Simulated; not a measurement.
## Sr2GaSbO6: what the settings do to the optical spectrum

How far do the settings move the optical read-outs of Sr2GaSbO6?

Calculated with an electronic-structure code; DFT, PBE, plane-wave PAW, default files, scalar-relativistic, independent-particle optical response without local fields.

## Step 1: Starting point

It takes space group Fm-3m (No. 225, cubic). Conventional cell: a = 7.977 Å, b = 7.977 Å, c = 7.977 Å, α = 90.00°, β = 90.00°, γ = 90.00°. Sb has 6 O at 1.99 Å nearest. Nearest to Sr lie 12 O at 2.82 Å. Nearest to Ga lie 6 O at 2.00 Å. Nearest to O lie 1 Sb at 1.99 Å and 1 Ga at 2.00 Å and 4 Sr at 2.82 Å. Farther neighbours and most contacts between anions are not listed.

As a file:

```cif
data_structure
_symmetry_space_group_name_H-M 'P 1'
_symmetry_Int_Tables_number 1
_cell_length_a 5.6409
_cell_length_b 5.6409
_cell_length_c 5.6409
_cell_angle_alpha 60.000
_cell_angle_beta 60.000
_cell_angle_gamma 60.000
_cell_volume 126.92
loop_
_atom_site_label
_atom_site_type_symbol
_atom_site_fract_x
_atom_site_fract_y
_atom_site_fract_z
_atom_site_occupancy
Sb1 Sb 0.50000 0.50000 0.50000 1
Sr2 Sr 0.75000 0.75000 0.75000 1
Sr3 Sr 0.25000 0.25000 0.25000 1
Ga4 Ga 0.00000 0.00000 0.00000 1
O5 O 0.25011 0.74989 0.74989 1
O6 O 0.25011 0.74989 0.25011 1
O7 O 0.74989 0.25011 0.25011 1
O8 O 0.74989 0.74989 0.25011 1
O9 O 0.25011 0.25011 0.74989 1
O10 O 0.74989 0.25011 0.74989 1
```

## Step 2: Spectrum

The spectrum is a sum over vertical transitions between filled and empty bands at the fixed density, so many empty bands are needed.

input.yaml reads:

```yaml
crystal:
  lattice:
    - [0.0, 3.988719, 3.988719]
    - [3.988719, 0.0, 3.988719]
    - [3.988719, 3.988719, 0.0]
  atoms:
    - { symbol: Sb, position: [0.5, 0.5, 0.5] }
    - { symbol: Sr, position: [0.75, 0.75, 0.75] }
    - { symbol: Sr, position: [0.25, 0.25, 0.25] }
    - { symbol: Ga, position: [0.0, 0.0, 0.0] }
    - { symbol: O, position: [0.250112, 0.749888, 0.749888] }
    - { symbol: O, position: [0.250112, 0.749888, 0.250112] }
    - { symbol: O, position: [0.749888, 0.250112, 0.250112] }
    - { symbol: O, position: [0.749888, 0.749888, 0.250112] }
    - { symbol: O, position: [0.250112, 0.250112, 0.749888] }
    - { symbol: O, position: [0.749888, 0.250112, 0.749888] }
kpoints:
  mp_grid: { grid: [5, 5, 5] }
scf:
  occupations: { method: fixed }
hamiltonian:
  xc: pbe
  pseudopotentials: { kind: paw }
output:
  optics:
    e_range: [0, 15]
    de: 0.05
    sigma: 0.1
    nscf_kmesh: { grid: [6, 6, 6] }
    bands: { spectra_wanted_up_to: 15 }
```

Started as:

```bash
$ dft run input.yaml --threads 4 --pin off --max-ram 8192MiB --backend cpu --events-out ev --progress --plain --runs-dir out
```

Numbers of over 12 decimals in the logs are rounded to 6 here.

What it wrote:

```text
[...]
Crystal: 10 atoms, lattice volume = 126.920 Å³
Basis set: ecut = 420 eV, 2445 PW (Γ)
Bands: 52, of which v1, the nominal top of the filled ones, is band 42 counted from 1 (41 counted from 0)
[...]
Space group: Fm-3m (ITA 225), of the structure as read, at distance tolerance 5.0e-5 Å
k-points: 10 of 125
[...]
preconditioner: auto → Resta (q_TF=auto, 2.547 Å⁻¹)  ε∞=3.6  [insulator: Δε(μ)=0.768 eV  Ē_g=18.316 eV  n_scr=26 (ndim 8)  ℏωp=29.5 eV  f_vac=0.001  ε∞_Penn≈3.6]
[...]
SCF 1 converged in 10 iterations: F = -20767.377586 eV  dr2 = 2.75e-12
[...]
SCF converged after 10 iterations
Free energy (F): -20767.377586 eV
[...]
Fermi energy:    9.498756 eV
[...]
(head of the table of spectra)
# eps_inf(xx yy zz) = 4.664638 4.664638 4.664638
# eps_inf_bands = all
# eps_inf_summed_bands(xx yy zz) = 4.539131 4.539131 4.539131
# eps_inf_completed(xx yy zz) = 4.664638 4.664638 4.664638
# k_sum = mesh_cells
# eps2_relative_error = 0.0010
# eps_inf_relative_error = 0.0040
# f_sum_n_eff(xx yy zz) = 46.132042 46.132042 46.132042 of n_electrons = 84.000000
# f_sum_n_eff_momentum_only(xx yy zz) = 45.184511 45.184511 45.184511
# n_bands = 91
# n_bands_set_by = photon_energy
# valid_up_to_ev = 25.102817
# evaluated_top_ev = 60.300000
# all_electron_strengths = true
# band_completion = completed
# lanczos_steps = 8
# wanted_up_to_ev = 15.000000
# change_inside_cells = 0.0008 (estimated)
```

Elapsed: 82 s, on 4 threads of Arm Neoverse N1, shared host; peak memory 1.2 GiB; 4 min of CPU time.

This step gave:

```
electronic dielectric constant ε∞, mean over x, y and z (by symmetry where fewer were run)                                                          : 4.665
absorption onset, first axis (α over 10⁴ cm⁻¹, or the direct gap if that lies higher)                                                               : 1.583 eV
main peak of Im epsilon, first axis                                                                                                                 : 7.659 eV
photocurrent from vertical transitions in a film 500 nm thick on a perfect mirror (two passes), AM1.5G, no front reflection, all carriers collected : 26.53 mA/cm²
least direct gap on the mesh                                                                                                                        : 0.7454 eV
bands summed                                                                                                                                        : 91
spectra valid up to                                                                                                                                 : 25.10 eV
program's estimate of the k-sum error in Im epsilon                                                                                                 : 0.1 %
electrons in the f-sum                                                                                                                              : 46.13
```

The Im ε, any direction has structure finer than the step of the table below, so its rows give means over 0.5 eV, whole bins alone (the curve runs from 0 to 15 eV). Peaks (eV: height): 7.65: 6.84, 10.70: 3.40, 12.95: 3.42.

The Im ε, any direction by photon energy; means over each step:

```csv
photon energy (eV),"Im ε, any direction"
1.0,2.8e-4
1.5,0.209
2.0,0.863
2.5,0.966
3.0,0.977
3.5,0.989
4.0,1.03
4.5,1.18
5.0,1.08
5.5,1.06
6.0,2.70
6.5,3.05
7.0,3.91
7.5,6.05
8.0,5.74
8.5,4.97
9.0,5.14
9.5,4.20
10.0,2.98
10.5,2.82
11.0,2.57
11.5,2.77
12.0,1.90
12.5,2.26
13.0,3.10
13.5,2.53
14.0,1.79
14.5,1.40
```

## Step 3: Settings drawn wide

A run with unusual but legal settings.

Edit input.yaml of step 2 so:

```diff
@@ -19,3 +19,3 @@
 scf:
-  occupations: { method: fixed }
+  occupations: { method: tetrahedron_uncorrected }
 hamiltonian:
@@ -30 +30,2 @@
     bands: { spectra_wanted_up_to: 15 }
+total_charge: -1
```

What it wrote:

```text
[...]
Crystal: 10 atoms, lattice volume = 126.920 Å³
Basis set: ecut = 420 eV, 2445 PW (Γ)
Bands: 53, of which v1, the nominal top of the filled ones, is band 43 counted from 1 (42 counted from 0)
[...]
k-points: 10 of 125
[...]
SCF 1 converged in 13 iterations: F = -20754.501237 eV  dr2 = 5.21e-12
[...]
SCF converged after 13 iterations
Free energy (F): -20754.501237 eV
[...]
Fermi energy:    13.919793 eV
[...]
(head of the table of spectra)
# intraband_term = absent (no smearing gave the fillings)
# f_sum_interband_n_eff(xx yy zz) = 46.204337 46.204337 46.204337
# f_sum_interband_n_eff_momentum_only(xx yy zz) = 44.966847 44.966847 44.966847
# n_electrons = 85.000000
# n_bands = 93
# n_bands_set_by = photon_energy
# valid_up_to_ev = 20.860679
# evaluated_top_ev = 60.950000
# all_electron_strengths = true
# band_completion = not_completed (unsmeared_fillings)
```

Run time: 16 s. Hardware: 4 threads; peak memory 0.53 GiB.

## Step 4: Summary of results

| Item | Value |
| --- | --- |
| electronic dielectric constant ε∞, mean over x, y and z (by symmetry where fewer were run) (independent particles) | 4.66 |
| absorption onset, first axis (α over 10⁴ cm⁻¹, or the direct gap if that lies higher) | 1.58 eV |
| main peak of Im epsilon, first axis | 7.66 eV |
| photocurrent from vertical transitions in a film 500 nm thick on a perfect mirror (two passes), AM1.5G, no front reflection, all carriers collected | 26.5 mA/cm² |

The absorption coefficient passes 10⁴ cm⁻¹ only at 1.58 eV, 0.84 eV above the least direct gap: the lowest transitions are weak or forbidden for this polarisation, or few states take part. Excitons and phonon-assisted transitions are missing, and so are local fields; PBE gaps are as a rule too small, which pulls the onset down and ε∞ up. In the base run ε includes the program's bounded estimate of what the bands above those summed add. Spin-orbit coupling is left out although heavy atoms are present.

[Logs are printed without paths, hosts, clocks, repeated set-up lines and the standing remarks that a program may print on its own settings, such as how far it seeks lower states.]

[Hosts, paths, dates, database ids (printed as entryN), source tags and the programs' standing remarks are cut or masked in the printed files.]
